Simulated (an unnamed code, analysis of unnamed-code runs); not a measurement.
## A hop of F in CsCaF3 (Pm-3m), charge +1

Aim: the barrier of one jump in CsCaF3 (Pm-3m) at charge +1: V_F hop (4.5 Å). The model is a cell of 60 host atoms with 1 F taken out; F is the atom that moves.

Calculated with the unnamed code; plane-wave PAW DFT, PBEsol; nudged elastic band between two relaxed defect structures at fixed charge in a uniform background.

Most raw output is cut from this account.

### Step 1. Starting point

The cell holds 59 atoms: 12 Cs, 12 Ca and 35 F. Cell: a = 10.048 Å, b = 12.710 Å, c = 8.987 Å, α = 90.0°, β = 90.0°, γ = 108.4°. It derives from CsCaF3 (space group Pm-3m). Nearest the centre at fractional (0.833, 0.333, 0.500): Cs45 at 2.25 Å, F28 at 2.25 Å, F24 at 2.25 Å, F9 at 2.25 Å, Cs18 at 2.25 Å, Ca21 at 3.18 Å, Ca6 at 3.18 Å, Ca4 at 3.18 Å. The cell carries charge +1.

The cell's shortest repeat is 9.0 Å.

### Step 2. Relaxation of the start point, charge +1

A barrier is counted from a minimum, so both ends are relaxed first. Small random displacements break the symmetry of the ideal sites, so that the defect can distort if it gains by it. The charge of +1 is set by the electron count, and a uniform background keeps the cell neutral.

Contents of qp1.start/input.yaml:

```yaml
crystal:
  lattice:
    - [8.98746481, 4.4937324, 0.0]
    - [-8.98746481, 8.98746481, 0.0]
    - [0.0, 0.0, 8.98746481]
  atoms:
    - { symbol: Cs, position: [0.0, 0.0, 0.0] }
    - { symbol: Cs, position: [0.33333333, 0.33333333, 0.0] }
    - { symbol: Cs, position: [0.66666667, 0.16666667, 0.0] }
    - { symbol: Ca, position: [0.0, 0.25, 0.25] }
    - { symbol: Ca, position: [0.33333333, 0.08333333, 0.25] }
    - { symbol: Ca, position: [0.66666667, 0.41666667, 0.25] }
    - { symbol: F, position: [0.16666667, 0.16666667, 0.25] }
    - { symbol: F, position: [0.5, 0.0, 0.25] }
[... 47 atom lines left out ...]
    - { symbol: F, position: [0.83333333, 0.58333333, 0.75] }
    - { symbol: F, position: [0.0, 0.75, 0.5] }
    - { symbol: F, position: [0.33333333, 0.58333333, 0.5] }
    - { symbol: F, position: [0.66666667, 0.91666667, 0.5] }
total_charge: 1
basis:
  ecutwfc: 420
  xc_grid: 2
hamiltonian:
  xc: pbesol
kpoints:
  mp_grid: { grid: [1, 1, 1], shift: [0.25, 0.25, 0.25] }
scf:
  occupations: { method: fixed }
  max_iter: 120
output:
  forces: true
relax:
  f_tol: 0.02
  max_steps: 70
  random_displacement: { amplitude: 0.03, seed: 6214 }
```

Run with:

```bash
$ dft run input.yaml --threads 32 --pin off --max-ram 84787MiB --backend cuda --events-out ev --progress --plain --runs-dir out --max-vram 78GiB
```

The job ended after 3.2 s (1 × NVIDIA GB200 with 32 threads of Arm Neoverse V2, shared host; peak memory 1.4 GiB; 12 s of CPU time).

Step by step:

```tsv
step	energy less that of the first step (eV)	largest force component (eV/Å)
1	0.0000	1.7311
2	-0.7118	0.1947
3	-0.8065	0.2209
4	-0.8242	0.0482
5	-0.8250	0.0097
```

The atoms that moved most (Å, from the sites as typed, ahead of the random displacement, the mean shift of all atoms taken out):

```tsv
atom	dx	dy	dz	length
F24	-0.063	-0.001	-0.180	0.191
F9	-0.063	-0.001	0.180	0.191
F37	0.063	0.001	0.179	0.190
F52	0.063	0.001	-0.179	0.190
F41	0.007	-0.052	0.161	0.170
F56	0.007	-0.052	-0.161	0.170
F26	-0.007	0.052	-0.161	0.169
F11	-0.007	0.052	0.160	0.169
```

Neighbours of F28 at the end:

```tsv
atom	distance (Å)
Ca4	2.241
Ca19	2.241
Cs17	3.019
F9	3.122
F24	3.123
F7	3.165
F22	3.165
Cs16	3.169
F12	3.190
F27	3.190
F10	3.192
F25	3.192
Cs45	3.215
Cs18	3.220
```

Read from the output:

```
free energy                                                                                       : -116682.6853 eV
r.m.s. move of the farther half of the atoms                                                      : 0.05435 Å
largest move from the ideal geometry of this structure, a common shift of the far atoms taken out : 0.1953 Å
```

The relaxation gained 0.825 eV and ended with a largest force component of 0.0097 eV/Å.

### Step 3. Relaxation of the end point, charge +1

The end point is relaxed in the same cell and settings, so that the two energies compare. Atoms more than 3.2 Å from the middle of the hop start where the first relaxation left them, the nearer ones on or close to their ideal places, with small random displacements.

Contents of qp1.end/input.yaml:

```yaml
crystal:
  lattice:
    - [8.98746481, 4.4937324, 0.0]
    - [-8.98746481, 8.98746481, 0.0]
    - [0.0, 0.0, 8.98746481]
  atoms:
    - { symbol: Cs, position: [0.0001829, 6.401e-05, -6.86e-06] }
    - { symbol: Cs, position: [0.32210597, 0.33043608, -8.31e-06] }
[... 1 atom line left out ...]
    - { symbol: Ca, position: [0.0, 0.25, 0.25] }
[... 1 atom line left out ...]
    - { symbol: Ca, position: [0.66666667, 0.41666667, 0.25] }
[... 2 atom lines left out ...]
    - { symbol: F, position: [0.83333333, 0.33333333, 0.25] }
[... 8 atom lines left out ...]
    - { symbol: Cs, position: [0.66666667, 0.16666667, 0.5] }
    - { symbol: Ca, position: [0.0, 0.25, 0.75] }
[... 1 atom line left out ...]
    - { symbol: Ca, position: [0.66666667, 0.41666667, 0.75] }
[... 2 atom lines left out ...]
    - { symbol: F, position: [0.83333333, 0.33333333, 0.75] }
[... 1 atom line left out ...]
    - { symbol: F, position: [0.50323103, 0.25459387, 0.73209183] }
[... 1 atom line left out ...]
    - { symbol: F, position: [-0.333333, 0.416667, 0.5] }
[... 12 atom lines left out ...]
    - { symbol: F, position: [0.82987376, 0.57964495, 0.26794925] }
[... 3 atom lines left out ...]
    - { symbol: Cs, position: [0.0, 0.5, 0.5] }
[... 10 atom lines left out ...]
    - { symbol: F, position: [0.8298467, 0.57966343, 0.73206262] }
[... 2 atom lines left out ...]
    - { symbol: F, position: [0.66657894, 0.91711662, 0.50000101] }
total_charge: 1
basis:
  ecutwfc: 420
  xc_grid: 2
hamiltonian:
  xc: pbesol
kpoints:
  mp_grid: { grid: [1, 1, 1], shift: [0.25, 0.25, 0.25] }
scf:
  occupations: { method: fixed }
  max_iter: 120
output:
  forces: true
relax:
  f_tol: 0.02
  max_steps: 70
  random_displacement: { amplitude: 0.01, seed: 6214 }
```

The job ended after 3.4 s (1 × NVIDIA GB200 with 32 threads; peak memory 1.4 GiB).

Step by step:

```tsv
step	energy less that of the first step (eV)	largest force component (eV/Å)
1	0.0000	1.6105
2	-0.8959	0.4423
3	-1.1339	0.1200
4	-1.1455	0.0402
5	-1.1466	0.0037
```

The atoms that moved most (Å, from the sites as typed, ahead of the random displacement):

```tsv
atom	dx	dy	dz	length
Cs17	0.174	0.213	0.000	0.275
F7	-0.037	-0.013	0.217	0.220
F22	-0.037	-0.013	-0.216	0.220
F37	-0.037	-0.013	-0.216	0.220
F52	-0.037	-0.013	0.215	0.219
Cs2	0.139	0.161	0.000	0.213
F10	0.008	-0.052	0.183	0.190
F25	0.008	-0.052	-0.183	0.190
```

Neighbours of F28 at the end:

```tsv
atom	distance (Å)
Ca21	2.241
Ca6	2.241
Cs17	3.019
F24	3.121
F9	3.121
F52	3.166
F37	3.166
Cs47	3.168
F41	3.190
F56	3.190
F26	3.192
F11	3.192
Cs18	3.214
Cs45	3.219
```

Read from the output:

| Property | Result |
| --- | --- |
| free energy | -116682.6853 eV |
| r.m.s. move of the farther half of the atoms | 0.06139 Å |
| largest move from the ideal geometry of this structure, a common shift of the far atoms taken out | 0.1938 Å |

The relaxation gained 1.147 eV and ended with a largest force component of 0.0037 eV/Å. The end lies within 1 meV of the start.

### Step 4. Nudged elastic band, charge +1

5 movable images are laid between the ends on a pair-potential path, which keeps atoms from colliding in the first guess. Each image feels the true force across the path and a spring force along it. The highest image is set to climb to the top of the path.

This step: plane-wave PAW DFT, PBEsol; nudged elastic band between two relaxed defect structures at fixed charge in a uniform background.

Contents of qp1.neb/input.yaml:

```yaml
crystal:
  lattice:
    - [8.98746481, 4.4937324, 0.0]
    - [-8.98746481, 8.98746481, 0.0]
    - [0.0, 0.0, 8.98746481]
  atoms:
    - { symbol: Cs, position: [0.00038061, -0.0001613, -0.00025373] }
    - { symbol: Cs, position: [0.32230368, 0.33021076, -0.00025519] }
    - { symbol: Cs, position: [0.66483008, 0.15921783, -0.00025379] }
    - { symbol: Ca, position: [-0.00331333, 0.25068779, 0.25050282] }
    - { symbol: Ca, position: [0.33297158, 0.08460659, 0.25025596] }
    - { symbol: Ca, position: [0.66675002, 0.41689242, 0.23671912] }
    - { symbol: F, position: [0.16583698, 0.16879073, 0.24548594] }
    - { symbol: F, position: [0.50043649, 0.00146675, 0.24866736] }
    - { symbol: F, position: [0.82866776, 0.3357984, 0.26981918] }
    - { symbol: F, position: [0.16674074, 0.41689932, 0.24734321] }
    - { symbol: F, position: [0.50343185, 0.25435716, 0.26759689] }
    - { symbol: F, position: [0.83155763, 0.0842781, 0.24820974] }
    - { symbol: F, position: [-0.00885693, 0.25557553, -0.00026237] }
    - { symbol: F, position: [0.34165231, 0.0924701, -0.00026613] }
    - { symbol: F, position: [0.66683756, 0.41691039, -0.00025689] }
    - { symbol: Cs, position: [0.00083473, -0.00056626, 0.49974713] }
    - { symbol: Cs, position: [0.31917761, 0.32892329, 0.49975117] }
    - { symbol: Cs, position: [0.66494713, 0.15603344, 0.49974917] }
    - { symbol: Ca, position: [-0.00330966, 0.25068945, 0.74897157] }
    - { symbol: Ca, position: [0.33297905, 0.08460833, 0.7492188] }
    - { symbol: Ca, position: [0.66675058, 0.41689727, 0.76278108] }
    - { symbol: F, position: [0.16583155, 0.16878089, 0.75398844] }
    - { symbol: F, position: [0.50045027, 0.00147243, 0.75084609] }
    - { symbol: F, position: [0.82868307, 0.33581356, 0.72966882] }
    - { symbol: F, position: [0.16676328, 0.41688882, 0.75214387] }
    - { symbol: F, position: [0.50342875, 0.25436856, 0.73184496] }
    - { symbol: F, position: [0.83156559, 0.08427997, 0.75127221] }
    - { symbol: F, position: [0.0025001, 0.24915958, 0.49973485] }
    - { symbol: F, position: [0.32838792, 0.08147027, 0.49973713] }
    - { symbol: Cs, position: [0.01122776, 0.50359428, -0.00023934] }
    - { symbol: Cs, position: [0.33312764, 0.83394242, -0.00025199] }
    - { symbol: Cs, position: [0.66867343, 0.67458614, -0.00024317] }
    - { symbol: Ca, position: [0.00052187, 0.74918501, 0.25028495] }
    - { symbol: Ca, position: [0.33681726, 0.58309597, 0.25052972] }
    - { symbol: Ca, position: [0.66674602, 0.91689609, 0.24916528] }
    - { symbol: F, position: [0.16767722, 0.66501591, 0.24555993] }
    - { symbol: F, position: [0.50480874, 0.49796502, 0.26969475] }
    - { symbol: F, position: [0.8330526, 0.83232124, 0.24865277] }
    - { symbol: F, position: [0.16673518, 0.91690123, 0.24435365] }
    - { symbol: F, position: [0.50194484, 0.7495039, 0.24828775] }
    - { symbol: F, position: [0.83007147, 0.57941964, 0.26770238] }
    - { symbol: F, position: [-0.00816401, 0.74127677, -0.0002412] }
    - { symbol: F, position: [0.34231914, 0.57826917, -0.00022997] }
    - { symbol: F, position: [0.66671615, 0.91688022, -0.00024622] }
    - { symbol: Cs, position: [0.01430986, 0.5048658, 0.49975919] }
    - { symbol: Cs, position: [0.33267736, 0.83434374, 0.49975924] }
    - { symbol: Cs, position: [0.66854373, 0.67778443, 0.49976212] }
    - { symbol: Ca, position: [0.00052452, 0.74918466, 0.74923304] }
    - { symbol: Ca, position: [0.33681721, 0.5830992, 0.74900798] }
    - { symbol: Ca, position: [0.66675669, 0.91689876, 0.75034228] }
    - { symbol: F, position: [0.16766656, 0.66500779, 0.75398199] }
    - { symbol: F, position: [0.50480633, 0.49797472, 0.72985411] }
    - { symbol: F, position: [0.8330765, 0.83233672, 0.75086693] }
    - { symbol: F, position: [0.16677081, 0.91688289, 0.7551431] }
    - { symbol: F, position: [0.50195047, 0.74950831, 0.75122875] }
    - { symbol: F, position: [0.83004442, 0.57943812, 0.73181574] }
    - { symbol: F, position: [0.00510045, 0.75234589, 0.49975712] }
    - { symbol: F, position: [0.33107811, 0.58455987, 0.49976967] }
    - { symbol: F, position: [0.66677665, 0.9168913, 0.49975414] }
total_charge: 1
basis:
  ecutwfc: 420
  xc_grid: 2
hamiltonian:
  xc: pbesol
kpoints:
  mp_grid: { grid: [1, 1, 1], shift: [0.25, 0.25, 0.25] }
scf:
  occupations: { method: fixed }
  max_iter: 120
output:
  forces: true
neb:
  images: 5
  f_tol: 0.04
  climbing: true
  initial_path: idpp
  max_iterations: 45
  order_check: false
  final_atoms:
    - { symbol: Cs, position: [-0.00059087, -0.00738574, -0.00024678] }
    - { symbol: Cs, position: [0.34584068, 0.33712136, -0.00025223] }
[... 1 atom line left out ...]
    - { symbol: Ca, position: [0.00142374, 0.25033458, 0.23677924] }
[... 1 atom line left out ...]
    - { symbol: Ca, position: [0.67154176, 0.41650922, 0.25049502] }
[... 2 atom lines left out ...]
    - { symbol: F, position: [0.83941575, 0.33134394, 0.26966988] }
[... 8 atom lines left out ...]
    - { symbol: Cs, position: [0.65367382, 0.16221469, 0.49971717] }
    - { symbol: Ca, position: [0.00141697, 0.25032837, 0.76268749] }
[... 1 atom line left out ...]
    - { symbol: Ca, position: [0.67153126, 0.41650308, 0.74899508] }
[... 2 atom lines left out ...]
    - { symbol: F, position: [0.83938191, 0.33131339, 0.72980276] }
[... 1 atom line left out ...]
    - { symbol: F, position: [0.50144727, 0.25029905, 0.75208064] }
[... 1 atom line left out ...]
    - { symbol: F, position: [-0.33412828, 0.41796625, 0.49974893] }
[... 12 atom lines left out ...]
    - { symbol: F, position: [0.83677015, 0.58287276, 0.24826974] }
[... 3 atom lines left out ...]
    - { symbol: Cs, position: [0.00332453, 0.51117565, 0.4997607] }
[... 10 atom lines left out ...]
    - { symbol: F, position: [0.8367611, 0.58286812, 0.75127203] }
[... 2 atom lines left out ...]
    - { symbol: F, position: [0.66327068, 0.91470532, 0.49975514] }
```

Wall time 36 s (1 × NVIDIA GB200 with 32 threads); peak memory 2.2 GiB.

Images along the path:

```tsv
image	path (Å)	energy (eV)	F28: x, y, z (Å)
0	0.000	0.0000	-2.217, 2.251, 4.491
1	1.158	0.3180	-2.894, 2.260, 4.582
2	2.317	1.1860	-3.786, 2.253, 4.994
3	3.475	1.3250	-4.808, 2.251, 5.284
4	4.439	0.9100	-5.536, 2.251, 4.853
5	5.404	0.2100	-6.243, 2.242, 4.565
6	6.368	0.0000	-6.759, 2.255, 4.491
```

Read from the output:

| Quantity | Value |
| --- | --- |
| free energy | -116681.3603 eV |
| barrier forward | 1.325 eV |
| barrier backward | 1.325 eV |
| end less start | -7.26e-6 eV |
| hop length | 4.543 Å |

Track of the atom that was set to move:

```tsv
image	x (Å)	y (Å)	z (Å)	nearest neighbour	distance (Å)
0	-2.217	2.251	4.491	Ca	2.241
1	-2.894	2.26	4.582	Ca	2.258
2	-3.786	2.253	4.994	Ca	2.233
3	-4.808	2.251	5.284	Ca	2.261
4	-5.536	2.251	4.853	Ca	2.216
5	-6.243	2.242	4.565	Ca	2.253
6	-6.759	2.255	4.491	Ca	2.241
```

The band met its tolerance of 0.04 eV/Å after 24 iterations, with image 3 on top (the start counts as 0). F28, which moves farthest between the ends, has 2 Ca at 2.24 Å nearest at the start and 1 Ca at 2.26 Å at the top. In at least one step between neighbouring images a covalent bond changes partner or an atom goes far. The images sample such a step coarsely, so the top may lie higher.

### Step 5. Single point at the start point, PBEsol, denser k-mesh

Three single points on a mesh of more k-points (start, top, end) test the sampling. The start is shown; top and end are run alike.

This step: plane-wave PAW DFT, PBEsol; single point of a defect supercell on a structure of the PBEsol path.

Contents of qp1.start.mesh/input.yaml:

```yaml
crystal:
  lattice:
    - [8.98746481, 4.4937324, 0.0]
    - [-8.98746481, 8.98746481, 0.0]
    - [0.0, 0.0, 8.98746481]
  atoms:
    - { symbol: Cs, position: [0.00038061, -0.0001613, -0.00025373] }
    - { symbol: Cs, position: [0.32230368, 0.33021076, -0.00025519] }
[... 1 atom line left out ...]
    - { symbol: Ca, position: [-0.00331333, 0.25068779, 0.25050282] }
[... 1 atom line left out ...]
    - { symbol: Ca, position: [0.66675002, 0.41689242, 0.23671912] }
[... 2 atom lines left out ...]
    - { symbol: F, position: [0.82866776, 0.3357984, 0.26981918] }
[... 8 atom lines left out ...]
    - { symbol: Cs, position: [0.66494713, 0.15603344, 0.49974917] }
    - { symbol: Ca, position: [-0.00330966, 0.25068945, 0.74897157] }
[... 1 atom line left out ...]
    - { symbol: Ca, position: [0.66675058, 0.41689727, 0.76278108] }
[... 2 atom lines left out ...]
    - { symbol: F, position: [0.82868307, 0.33581356, 0.72966882] }
[... 1 atom line left out ...]
    - { symbol: F, position: [0.50342875, 0.25436856, 0.73184496] }
[... 1 atom line left out ...]
    - { symbol: F, position: [0.0025001, 0.24915958, 0.49973485] }
[... 12 atom lines left out ...]
    - { symbol: F, position: [0.83007147, 0.57941964, 0.26770238] }
[... 3 atom lines left out ...]
    - { symbol: Cs, position: [0.01430986, 0.5048658, 0.49975919] }
[... 10 atom lines left out ...]
    - { symbol: F, position: [0.83004442, 0.57943812, 0.73181574] }
[... 2 atom lines left out ...]
    - { symbol: F, position: [0.66677665, 0.9168913, 0.49975414] }
total_charge: 1
basis:
  ecutwfc: 420
  xc_grid: 2
hamiltonian:
  xc: pbesol
kpoints:
  mp_grid: { grid: [2, 2, 2], shift: [0.5, 0.5, 0.5] }
scf:
  occupations: { method: fixed }
  max_iter: 120
output:
  forces: true
  eigenvalues: true
checkpoint:
  write: "../qp1.start.mesh.run"
  compress: false
  write_wavefunctions: false
  write_every: 100000
```

Run time: 2 s. Hardware: 1 × NVIDIA GB200 with 32 threads; peak memory 1.3 GiB; 5.6 s of CPU time.

Numbers from this step:

| Quantity | Value |
| --- | --- |
| free energy | -116682.6772 eV |

### Step 6. Barrier from single points, PBEsol, denser k-mesh

Analysis of the runs above: barrier from PBEsol single points on the PBEsol path.

It gives:

```
barrier forward  : 1.326 eV
barrier backward : 1.326 eV
end less start   : -3.63e-6 eV
```

This gives 1.326 eV against the band's 1.325 eV (backward 1.326 against 1.325 eV). This mesh holds only the band's own point and its sign variants, so it tests the average over those and no finer sampling.

### Step 7. Single point at the start point, r2SCAN

Three single points with a meta-GGA, at its higher cutoff of 500 eV, show what it does to the barrier on the path found. The start is shown; top and end are run alike.

This step: plane-wave PAW DFT, r2SCAN; single point of a defect supercell on a structure of the PBEsol path.

qp1.start.r2scan/input.yaml, as its differences from qp1.start.mesh/input.yaml of step 5:

```diff
@@ -35,8 +35,8 @@
 basis:
-  ecutwfc: 420
+  ecutwfc: 500
   xc_grid: 2
 hamiltonian:
-  xc: pbesol
+  xc: r2scan
 kpoints:
-  mp_grid: { grid: [2, 2, 2], shift: [0.5, 0.5, 0.5] }
+  mp_grid: { grid: [1, 1, 1], shift: [0.25, 0.25, 0.25] }
 scf:
@@ -48,3 +48,3 @@
 checkpoint:
-  write: "../qp1.start.mesh.run"
+  write: "../qp1.start.r2scan.run"
   compress: false
```

It took 1.8 s on 1 × NVIDIA GB200 with 32 threads; peak memory 1.5 GiB; 4.2 s of CPU time.

This step gave:

```yaml
free_energy: -118556.8490 eV
```

### Step 8. Barrier from single points, r2SCAN

Analysis of the runs above: barrier from r2SCAN single points on the PBEsol path.

It gives:

```
barrier forward  : 1.542 eV
barrier backward : 1.542 eV
end less start   : -2.72e-4 eV
```

This gives 1.542 eV against the band's 1.325 eV.

### Step 9. Summary of results

* barrier forward: 1.33 eV (in doubt, see below)
* barrier backward: 1.33 eV
* end less start: 0.00 eV
* hop length: 4.54 Å
* band iterations, as the log counts them: 24
* barrier from single points, PBEsol, denser k-mesh: 1.33 eV (in doubt, see below)
* barrier from single points, r2SCAN: 1.54 eV (in doubt, see below)

**Reading.** The top of the band lies 1.33 eV above the start and 1.33 eV above the end, which are alike in energy and neighbours. In at least one step between neighbouring images a covalent bond changes partner or an atom goes far. The images sample such a step coarsely, so the top may lie higher. Across functionals on this path (PBEsol 1.325 and r2SCAN 1.542 eV) the forward values spread by 0.217 eV. The order of the top as a saddle was not checked for all atoms, so a bent path could be lower. No image-charge correction is applied; it largely cancels along a path if the charge stays localised alike. Limits: one k-point off the zone centre stands for the whole zone; periodic copies of the defect are only 9.0 Å apart; spin–orbit coupling, which can matter with heavy atoms, is left out.

[Logs are printed without paths, hosts, clocks, repeated set-up lines and the standing remarks that a program may print on its own settings, such as how far it seeks lower states.]

[Hosts, paths, dates, database ids (printed as entryN), source tags and the programs' standing remarks are cut or masked in the printed files.]
